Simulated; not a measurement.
# Collinear magnetic orders of GdGa

A self-consistent run ends on one state, which hangs on the start. Several orders of GdGa are therefore started and their energies compared.

Calculated with an electronic-structure code; PBEsol with U = 6 eV on Gd f; plane-wave spin-polarised DFT, collinear, default PAW files, self-consistent single point.

**1. Starting point**

It takes space group Cmcm (No. 63, orthorhombic). The conventional cell has a = 4.254 Å, b = 11.076 Å, c = 4.143 Å, α = 90.00°, β = 90.00°, γ = 90.00°. Nearest to Gd lie 7 Ga at 3.08 to 3.18 Å. Nearest to Ga lie 2 Ga at 2.58 Å and 7 Gd at 3.08 to 3.18 Å. Farther neighbours are not listed.

Structure file:

```cif
data_structure
_symmetry_space_group_name_H-M 'Cmcm'
_symmetry_Int_Tables_number 63
_cell_length_a 4.2544
_cell_length_b 11.0762
_cell_length_c 4.1430
_cell_angle_alpha 90.000
_cell_angle_beta 90.000
_cell_angle_gamma 90.000
_cell_volume 195.23
loop_
_atom_site_label
_atom_site_type_symbol
_atom_site_symmetry_multiplicity
_atom_site_Wyckoff_symbol
_atom_site_fract_x
_atom_site_fract_y
_atom_site_fract_z
_atom_site_occupancy
Gd1 Gd 4 c 0.00000 0.35593 0.75000 1
Ga1 Ga 4 c 0.00000 0.06967 0.75000 1
```

**2. Run 1 (ferro ++)**

The first start has every moment pointing the same way.

Input file input.yaml:

```yaml
crystal:
  lattice:
    - [2.1271917165, -5.5380995285, 0.0]
    - [2.1271917165, 5.5380995285, 0.0]
    - [0.0, 0.0, 4.14298222]
  atoms:
    - { symbol: Gd, position: [0.64406981, 0.35593019, 0.25], spin: 7.0 }
    - { symbol: Gd, position: [0.35593019, 0.64406981, 0.75], spin: 7.0 }
    - { symbol: Ga, position: [0.93033379, 0.06966621, 0.25] }
    - { symbol: Ga, position: [0.06966621, 0.93033379, 0.75] }
magnetization:
  spin_polarized: true
kpoints:
  mp_grid: { grid: [10, 10, 10] }
hamiltonian:
  xc: pbesol
  hubbard:
    sites: [{ species: Gd, l: f, u_eff: 6.0 }]
    projectors: ortho-atomic
scf:
  occupations: { method: fermi_dirac, width: 0.1 }
  lower_state_search: "off"
checkpoint:
  write: ground.run
  compress: false
  write_wavefunctions: false
  write_every: 100000
```

The run is started by

```console
> dft run input.yaml --threads 4 --pin off --max-ram 8192MiB --backend cpu --events-out ev --progress --plain --runs-dir out
```

Numbers of over 12 decimals in the logs are rounded to 6 here.

The log of the run:

```text
Engine: dft, aarch64-unknown-linux-gnu
Pseudopotentials: kind: paw
Pseudopotential: Gd, paw, valence charge 18, recommended cutoff 420 eV (normal), Gd.paw
Pseudopotential: Ga, paw, valence charge 13, recommended cutoff 420 eV (normal), Ga.paw
Functional definition: PBEsol
  exchange = pbesol_x
  correlation = pbesol_c
Crystal: 4 atoms, lattice volume = 97.614 Å³
Basis set: ecut = 420 eV, 1857 PW (Γ)
Bands: 46, of which v1, the nominal top of the filled ones, is band 31 counted from 1 (30 counted from 0)
Symmetry: 8 space group operations
Space group: Cmcm (ITA 63), of the structure as read, at distance tolerance 4.6e-5 Å
Magnetic group: BNS 63.457 (UNI 555), of the structure as read, at distance tolerance 4.6e-5 Å
k-points: 186 of 1000
Non-local potential: Gd, projectors of the file, l = 0: 3, l = 1: 2, l = 2: 2, l = 3: 3
Non-local potential: Ga, projectors of the file, l = 0: 2, l = 1: 2, l = 2: 3, l = 3: 1
PAW form: soft (Blöchl's): semilocal exchange-correlation on the pseudo side does not see the compensation charge
PAW frozen core: Gd, regenerated for the run's functional, and the local potential with it (the file was generated under x = pbe(κ = 0.804, μ = 0.219515), c = pbe(β = 0.066725))
PAW frozen core: Ga, regenerated for the run's functional, and the local potential with it (the file was generated under x = pbe(κ = 0.804, μ = 0.219515), c = pbe(β = 0.066725))
PAW one-centre angular grid: Gd, 590 points (default); XC on 64 Gauss nodes
PAW one-centre angular grid: Ga, 590 points (default); XC on 64 Gauss nodes
Initial density: superposition of atomic densities (chi_scale 0.1, normalization cell)
Starting moments: Σ|m| = 14 μB on 2 of 4 sites
Initial wavefunctions: pseudopotential atomic-orbital guess
Functional: x = pbesol(κ = 0.804, μ = 0.123457), c = pbesol(β = 0.046)
SCF iter   1: F=—  HF=-25940.278731 eV  |F-HF|=—  |Δ(HF+E_count)|=         —  Δρ=2.48e-1 (↑1.95e-1 ↓2.48e-1)  dr2=4.28e0  dr2_m=4.36e1  M=15.572 μB ∫|m|=15.668 μB  β_m=1.00  ethr=3.10e-3  ⟨swp⟩=6.0  Hψ=66351  notcnv=0  defer=18
preconditioner: auto → Kerker (q_TF=auto, 2.530 Å⁻¹)  [metal: Δε(μ)=0.008 eV  Ē_g=14.447 eV  σ=0.100 eV  W_gap=0.02  n_scr=26 (ndim 8)  ℏωp=28.6 eV  f_vac=0.000  D(μ)=2.98/eV (n_scr^D=26)]
spin=Collinear: Kerker preconditioning applied to the charge; magnetization (m = ρ↑ − ρ↓) channel mixes plain (no charge-response kernel on spin).
SCF iter   2: F=—  HF=-25931.948217 eV  |F-HF|=—  |Δ(HF+E_count)|=    8.33e0  Δρ=3.56e-2 (↑1.30e-2 ↓3.56e-2)  dr2=2.20e0  dr2_m=2.88e-1  M=15.194 μB ∫|m|=15.342 μB  β_m=0.30  ethr=3.10e-3  ⟨swp⟩=2.9  Hψ=39940  notcnv=0  defer=910
SCF iter   3: F=—  HF=-25939.113399 eV  |F-HF|=—  |Δ(HF+E_count)|=    7.17e0  Δρ=1.83e-2 (↑1.83e-2 ↓1.73e-2)  dr2=2.19e-1  dr2_m=2.56e-1  M=15.338 μB ∫|m|=15.454 μB  β_m=1.00  ethr=3.10e-3  ⟨swp⟩=3.4  Hψ=35303  notcnv=0  defer=924
SCF iter   4: F=—  HF=-25941.358221 eV  |F-HF|=—  |Δ(HF+E_count)|=    2.24e0  Δρ=2.87e-3 (↑2.52e-3 ↓2.87e-3)  dr2=4.45e-2  dr2_m=1.76e-4  M=15.305 μB ∫|m|=15.406 μB  β_m=1.00  ethr=3.53e-4  ⟨swp⟩=3.3  Hψ=36872  notcnv=0  defer=802
SCF iter   5: F=—  HF=-25943.101497 eV  |F-HF|=—  |Δ(HF+E_count)|=    1.74e0  Δρ=2.65e-3 (↑2.65e-3 ↓2.32e-3)  dr2=1.13e-2  dr2_m=1.34e-3  M=15.358 μB ∫|m|=15.445 μB  β_m=1.00  ethr=7.17e-5  ⟨swp⟩=2.8  Hψ=37651  notcnv=0  defer=704
SCF iter   6: F=—  HF=-25943.881278 eV  |F-HF|=—  |Δ(HF+E_count)|=   7.80e-1  Δρ=1.19e-3 (↑9.87e-4 ↓1.19e-3)  dr2=2.90e-3  dr2_m=1.05e-4  M=15.350 μB ∫|m|=15.437 μB  β_m=0.30  ethr=1.83e-5  ⟨swp⟩=2.1  Hψ=33927  notcnv=0  defer=692
SCF iter   7: F=—  HF=-25944.272851 eV  |F-HF|=—  |Δ(HF+E_count)|=   3.92e-1  Δρ=1.14e-3 (↑7.44e-4 ↓1.14e-3)  dr2=1.08e-3  dr2_m=4.97e-4  M=15.341 μB ∫|m|=15.427 μB  β_m=0.30  ethr=4.67e-6  ⟨swp⟩=2.0  Hψ=31590  notcnv=0  defer=692
Mixer restart at iter 7: flushing history
spin-set hold released at iteration 7 (site moments contracting): the magnetisation degrees of freedom join the quasi-Newton model from the next iteration; the mixer history was flushed
SCF iter   8: F=—  HF=-25944.466384 eV  |F-HF|=—  |Δ(HF+E_count)|=   1.94e-1  Δρ=1.15e-3 (↑7.12e-4 ↓1.15e-3)  dr2=6.67e-4  dr2_m=6.30e-4  M=15.335 μB ∫|m|=15.421 μB  β_m=0.65  ethr=1.75e-6  ⟨swp⟩=2.0  Hψ=31431  notcnv=0  defer=692
SCF iter   9: F=—  HF=-25944.659735 eV  |F-HF|=—  |Δ(HF+E_count)|=   1.93e-1  Δρ=8.39e-4 (↑8.39e-4 ↓3.32e-4)  dr2=3.02e-4  dr2_m=2.93e-4  M=15.321 μB ∫|m|=15.406 μB  β_m=0.75  ethr=1.08e-6  ⟨swp⟩=3.0  Hψ=37369  notcnv=0  defer=691
SCF iter  10: F=—  HF=-25944.659794 eV  |F-HF|=—  |Δ(HF+E_count)|=   5.89e-5  Δρ=1.27e-4 (↑1.27e-4 ↓1.26e-4)  dr2=1.80e-5  dr2_m=1.19e-5  M=15.323 μB ∫|m|=15.408 μB  β_m=0.82  ethr=4.87e-7  ⟨swp⟩=2.0  Hψ=30123  notcnv=0  defer=691
SCF iter  11: F=—  HF=-25944.659794 eV  |F-HF|=—  |Δ(HF+E_count)|=   6.43e-7  Δρ=1.50e-4 (↑1.50e-4 ↓3.34e-5)  dr2=2.91e-5  dr2_m=4.05e-6  M=15.324 μB ∫|m|=15.409 μB  β_m=0.71  ethr=2.91e-8  ⟨swp⟩=2.5  Hψ=30880  notcnv=0  defer=691
SCF iter  12: F=—  HF=-25944.659779 eV  |F-HF|=—  |Δ(HF+E_count)|=   1.53e-5  Δρ=5.69e-5 (↑5.69e-5 ↓1.55e-5)  dr2=4.56e-6  dr2_m=6.63e-7  M=15.325 μB ∫|m|=15.410 μB  β_m=0.85  ethr=2.91e-8  ⟨swp⟩=2.0  Hψ=27860  notcnv=0  defer=691
SCF iter  13: F=—  HF=-25944.659777 eV  |F-HF|=—  |Δ(HF+E_count)|=   2.56e-6  Δρ=1.36e-5 (↑1.36e-5 ↓9.32e-6)  dr2=3.58e-7  dr2_m=3.84e-8  M=15.326 μB ∫|m|=15.410 μB  β_m=0.72  ethr=7.35e-9  ⟨swp⟩=2.0  Hψ=28032  notcnv=0  defer=691
SCF iter  14: F=-25944.659776 eV  HF=-25944.659776 eV  |F-HF|=1.71e-8  |Δ(HF+E_count)|=   2.66e-7  Δρ=4.07e-6 (↑3.24e-6 ↓4.07e-6)  dr2=3.28e-8  dr2_m=6.88e-9  M=15.326 μB ∫|m|=15.411 μB  ethr=1.61e-10  ⟨swp⟩=4.0  Hψ=43498  notcnv=0
SCF 1 converged in 14 iterations: F = -25944.659776 eV  dr2 = 3.28e-8
  greatest PAW one-centre occupation: 0.998 electrons in one spin orbital (limit 2), on the Gd atom at site 1 (counted from 0), in its partial waves of l = 0
SCF converged after 14 iterations
Magnetization: 15.3261 μB (38.6630 up, 23.3370 down)
Absolute magnetization: 15.4035 μB (∫|ρ↑−ρ↓|, with the PAW one-centre terms)
Spin contamination: 0.0372 ħ² per cell (⟨S²⟩ above its minimum at these occupations)
Per-site moments (μB) at R_I (Å): [(7.240486, 1.271088), (7.240486, 1.271088), (-0.00752129, 1.065558), (-0.00752129, 1.065558)]
Free energy (F): -25944.659776 eV
Harris-Foulkes:  -25944.659776 eV  (|F-HF|=1.71e-8)
Internal energy: -25944.552714 eV  (E = F + TS)
E sigma→0 (E₀):  -25944.606245 eV
Entropy (-TS):   -0.107063 eV (-26.766 meV/atom)
Fermi energy:    11.642272 eV
--- Per-component energies (eV) ---
  E_band       = -135.032523
  E_kinetic    = 1043.530735
  E_local      = -7769.954667  (includes V_loc(G=0)·N_el)
  E_nonlocal   = 1420.241182
  E_hartree    = 3428.358396
  E_xc         = -604.211079
  E_vxc        = -625.783838  (∫ρ·V_xc dr)
  E_hubbard    = 0.131498  (on-site DFT+U / exact-exchange correction)
  E_vhub       = -41.784041  (the Hubbard potential's part of the band-sum identity)
  E_paw        = -16582.105435  (= ΣΔE_a)
  E_vpaw       = -1018.004247  (= ΣTr[D̂ρ^β])
  E_aug_tail   = -0.000247  (compensation charges beyond the density's cutoff)
  E_ewald      = -6883.591394
  E_core_change = 3.048297  (= ΣΔE_core)
  E_smearing   = -0.107063  (= −TS)
  E_closure    = -0.000000  (closes the sum)
  Σ components = -25944.659776   (vs F -25944.659776, Δ=0.00e0)
Occupation matrices written to <dir>
```

Wall time 43 s (4 threads of Arm Neoverse V1, shared host); peak memory 1.5 GiB.

Reading the cycles: dr2 is the Hartree energy of the density residual (eV), the measure of convergence; HF is the Harris–Foulkes estimate of the energy, which meets the free energy F at convergence.

Site moment by atom:

| atom | site moment (μB) |
| --- | --- |
| Gd1 | 7.24 |
| Gd2 | 7.24 |
| Ga3 | -0.01 |
| Ga4 | -0.01 |

The run ends ferromagnetic, with moments up to 7.24 μB.

**3. Order 2, typed as antiferro +−**

Opposed moments come next; the k mesh has the same density, so that energies compare.

Edit input.yaml of step 2 so:

```diff
@@ -7,3 +7,3 @@
     - { symbol: Gd, position: [0.64406981, 0.35593019, 0.25], spin: 7.0 }
-    - { symbol: Gd, position: [0.35593019, 0.64406981, 0.75], spin: 7.0 }
+    - { symbol: Gd, position: [0.35593019, 0.64406981, 0.75], spin: -7.0 }
     - { symbol: Ga, position: [0.93033379, 0.06966621, 0.25] }
@@ -27 +27,6 @@
   write_every: 100000
+output:
+  write_density: true
+  write_potential: true
+  elf: true
+  volumetric_format: npy
```

The log of the run:

```text
[...]
Crystal: 4 atoms, lattice volume = 97.614 Å³
Basis set: ecut = 420 eV, 1857 PW (Γ)
Bands: 46, of which v1, the nominal top of the filled ones, is band 31 counted from 1 (30 counted from 0)
Symmetry: 4 space group operations
[...]
k-points: 186 of 1000 (time reversal used)
[...]
Starting moments: Σ|m| = 14 μB on 2 of 4 sites
Starting magnetic order: antiferromagnet; an inversion exchanges its spin sublattices: spin-degenerate at every k-point
[...]
SCF iter   1: F=—  HF=-25940.334777 eV  |F-HF|=—  |Δ(HF+E_count)|=         —  Δρ=2.23e-1 (↑2.23e-1 ↓2.23e-1)  dr2=4.75e0  dr2_m=4.37e1  M=0.000 μB ∫|m|=14.986 μB  β_m=1.00  ethr=3.10e-3  ⟨swp⟩=5.6  Hψ=65922  notcnv=0  defer=567
[...]
SCF iter  14: F=-25944.559932 eV  HF=-25944.559932 eV  |F-HF|=6.50e-9  |Δ(HF+E_count)|=   6.90e-8  Δρ=1.48e-6 (↑1.47e-6 ↓1.48e-6)  dr2=2.12e-9  dr2_m=1.57e-9  M=0.000 μB ∫|m|=14.674 μB  ethr=6.69e-11  ⟨swp⟩=1.1  Hψ=46971  notcnv=0
SCF 1 converged in 14 iterations: F = -25944.559932 eV  dr2 = 2.12e-9
[...]
SCF converged after 14 iterations
an eigenvalue changed by more than its tolerance at an iteration that met the thresholds in force, so the SCF went on 1 time: the last check found none over its tolerance
Magnetization: 0.0000 μB (31.0000 up, 31.0000 down)
Absolute magnetization: 14.6762 μB (∫|ρ↑−ρ↓|, with the PAW one-centre terms)
[...]
Per-site moments (μB) at R_I (Å): [(7.134977, 1.271088), (-7.134977, 1.271088), (-0.00380223, 1.065558), (0.00380223, 1.065558)]
Free energy (F): -25944.559932 eV
[...]
Internal energy: -25944.427473 eV  (E = F + TS)
E sigma→0 (E₀):  -25944.493702 eV
Entropy (-TS):   -0.132459 eV (-33.115 meV/atom)
Fermi energy:    11.650551 eV
[...]
--- Band table (eV; the first three rows and the last of 372) ---
  k-point 0 ↑: bands = [... 27 lower, 10.2999, 11.0807, 11.2597, 11.6572, 12.6686, 13.3928, 13.5167, 14.1714, ... 11 higher]
  k-point 1 ↑: bands = [... 27 lower, 10.3767, 10.5643, 11.2020, 11.8593, 12.5636, 13.0699, 13.5097, 14.3714, ... 11 higher]
  k-point 2 ↑: bands = [... 27 lower, 9.7532, 10.6083, 11.0739, 12.0105, 12.2215, 12.4710, 13.6168, 14.5348, ... 11 higher]
  k-point 185 ↓: bands = [... 27 lower, 9.0280, 9.1296, 11.5475, 11.9839, 12.2006, 12.6569, 13.4931, 14.0965, ... 11 higher]
Occupation matrices written to <dir>
```

It took 1.7 min on 4 threads; peak memory 1.6 GiB.

Site moment by atom:

```
atom  site moment (μB)
 Gd1              7.13
 Gd2             -7.13
 Ga3              0.00
 Ga4              0.00
```

The run ends antiferromagnetic, with moments up to 7.13 μB, 25.0 meV an atom above the first run in free energy.

Spin density in the bc plane of the conventional cell at fractional x = 0.000, with atoms of Gd and Ga within 0.2 Å of it.

Ten even steps from '_' (-11 e/Å³) to '@' (13 e/Å³), each cell a mean:
```
==============================================================
==================++**##++====================================
==================++%%@@**====================================
==================++**##++====================================
======================++======================================
==============================================================
======================================----====================
====================================--..__::==================
====================================--____::==================
======================================----====================
==============================================================
```
Columns run along b (11.1 Å), rows up along c (4.1 Å), edges of the conventional cell, whose origin can differ from the input's. Atoms in or near the plane, at fractional coordinates: Gd at (0.36, 0.75), Gd at (0.64, 0.25), Ga at (0.07, 0.75), Ga at (0.93, 0.25).

Valence density in the bc plane of the conventional cell at fractional x = 0.000, with atoms of Gd and Ga within 0.2 Å of it. It is the smooth field of the valence electrons, not physical close to the nuclei.

Ten steps, logarithmic in the rise over the least value, from '_' (0 e/Å³) to '@' (39 e/Å³), each cell a mean:
```
..::::....________::--==--..__________________________________
::++##++::______..==****++--..______________________________..
--%%@@##::..____::++####**==..______________________________..
::**##++::______..==****++--..______________________________..
..::::::..________::====--..__________________________________
......______________......__________..::::..____________......
..________________________________..--++++==::______..::====::
..________________________________::++####**--..____..==%%%%++
..________________________________::++####**--..____..==%%@@++
..________________________________..--++++==::______..::====::
....________________....____________..::::::__________........
```
Columns run along b (11.1 Å), rows up along c (4.1 Å), edges of the conventional cell, whose origin can differ from the input's. Atoms in or near the plane, at fractional coordinates: Gd at (0.36, 0.75), Gd at (0.64, 0.25), Ga at (0.07, 0.75), Ga at (0.93, 0.25).

ELF in the bc plane of the conventional cell at fractional x = 0.000, with atoms of Gd and Ga within 0.2 Å of it. It is the smooth field of the valence electrons, not physical close to the nuclei.

Ten even steps from '_' (0.07) to '@' (0.81), each cell a mean:
```
--::::--==**++....**%%@@##--____..____....____..--++++++==++++
::____..--++==..==@@@@%%@@##::__::--::........::--------====--
..__..__::++==..++@@**==@@%%--__::====--::::--------::::----::
::____..--++==..==@@@@%%@@##::__::--::........::----------==--
--::::::==**++....**@@@@##--____....__....____..--++++====++++
++======++**==..__..----::__________--++**==..__--**++==----==
--============::..______....::..__--%%@@@@@@++..--**==::....::
::------::--------::::::------....**@@##**@@%%::::++==..______
::------::--------::::::--==--....**@@##++@@%%::::++--..______
--============::..______....::..__--%%@@@@@@++..--**==::....::
++======++**==..__..::--..__________--**##++..__--**++==----==
```
Columns run along b (11.1 Å), rows up along c (4.1 Å), edges of the conventional cell, whose origin can differ from the input's. Atoms in or near the plane, at fractional coordinates: Gd at (0.36, 0.75), Gd at (0.64, 0.25), Ga at (0.07, 0.75), Ga at (0.93, 0.25).

**4. Run 3 (antiferro q=(0,1/2,0) +−+−)**

Wavevectors q are in fractions of the reciprocal vectors of the first cell as typed.

The cell is doubled to 8 atoms to hold this order.

input.yaml, the sections that differ from step 3:

```yaml
crystal:
  lattice:
    - [2.1271917165, -5.5380995285, 0.0]
    - [4.254383433, 11.076199057, 0.0]
    - [0.0, 0.0, 4.14298222]
  atoms:
    - { symbol: Gd, position: [0.64406981, 0.177965095, 0.25], spin: 7.0 }
    - { symbol: Gd, position: [0.64406981, 0.677965095, 0.25], spin: -7.0 }
    - { symbol: Gd, position: [0.35593019, 0.322034905, 0.75], spin: 7.0 }
    - { symbol: Gd, position: [0.35593019, 0.822034905, 0.75], spin: -7.0 }
    - { symbol: Ga, position: [0.93033379, 0.034833105, 0.25] }
    - { symbol: Ga, position: [0.93033379, 0.534833105, 0.25] }
    - { symbol: Ga, position: [0.06966621, 0.465166895, 0.75] }
    - { symbol: Ga, position: [0.06966621, 0.965166895, 0.75] }
kpoints:
  mp_grid: { grid: [10, 5, 10] }
# magnetization, hamiltonian, scf, checkpoint: as in step 3
# output: removed
```

The log of the run:

```text
[...]
Crystal: 8 atoms, lattice volume = 195.227 Å³
Basis set: ecut = 420 eV, 3757 PW (Γ)
Bands: 92, of which v1, the nominal top of the filled ones, is band 62 counted from 1 (61 counted from 0)
Symmetry: 4 space group operations
[...]
k-points: 156 of 500
[...]
Starting moments: Σ|m| = 28 μB on 4 of 8 sites
[...]
Per-site moments (μB) at R_I (Å): [(7.178642, 1.271088), (-7.178642, 1.271088), (7.178642, 1.271088), (-7.178642, 1.271088), (-0.00614493, 1.065558), (0.00614493, 1.065558), (-0.00614493, 1.065558), (0.00614493, 1.065558)]
Free energy (F): -51889.181896 eV
[...]
Internal energy: -51888.936882 eV  (E = F + TS)
E sigma→0 (E₀):  -51889.059389 eV
Entropy (-TS):   -0.245014 eV (-30.627 meV/atom)
Fermi energy:    11.642287 eV
[...]
Occupation matrices written to <dir>
[key lines of the parts left out:]
SCF converged after 15 iterations
Magnetization: 0.0000 μB (62.0000 up, 62.0000 down)
```

Wall time 96 s (4 threads); peak memory 4 GiB.

Site moment by atom:

| atom | site moment (μB) |
| --- | --- |
| Gd1 | 7.18 |
| Gd2 | -7.18 |
| Gd3 | 7.18 |
| Gd4 | -7.18 |
| Ga5 | -0.01 |
| Ga6 | 0.01 |
| Ga7 | -0.01 |
| Ga8 | 0.01 |

The run ends antiferromagnetic, with moments up to 7.18 μB, 17.2 meV an atom above the first run in free energy.

[end of part 1 of 2]

[Logs and program files are shortened in this print: banners, set-up blocks, solver, clock and traceback lines can be left out without a mark of their own.]

[Logs are printed without paths, hosts, clocks, repeated set-up lines and the standing remarks that a program may print on its own settings, such as how far it seeks lower states.]

[Hosts, paths, dates, database ids (printed as entryN), source tags and the programs' standing remarks are cut or masked in the printed files.]

[Where a cell is said to come from a database of computed structures, the database is the Materials Project.]
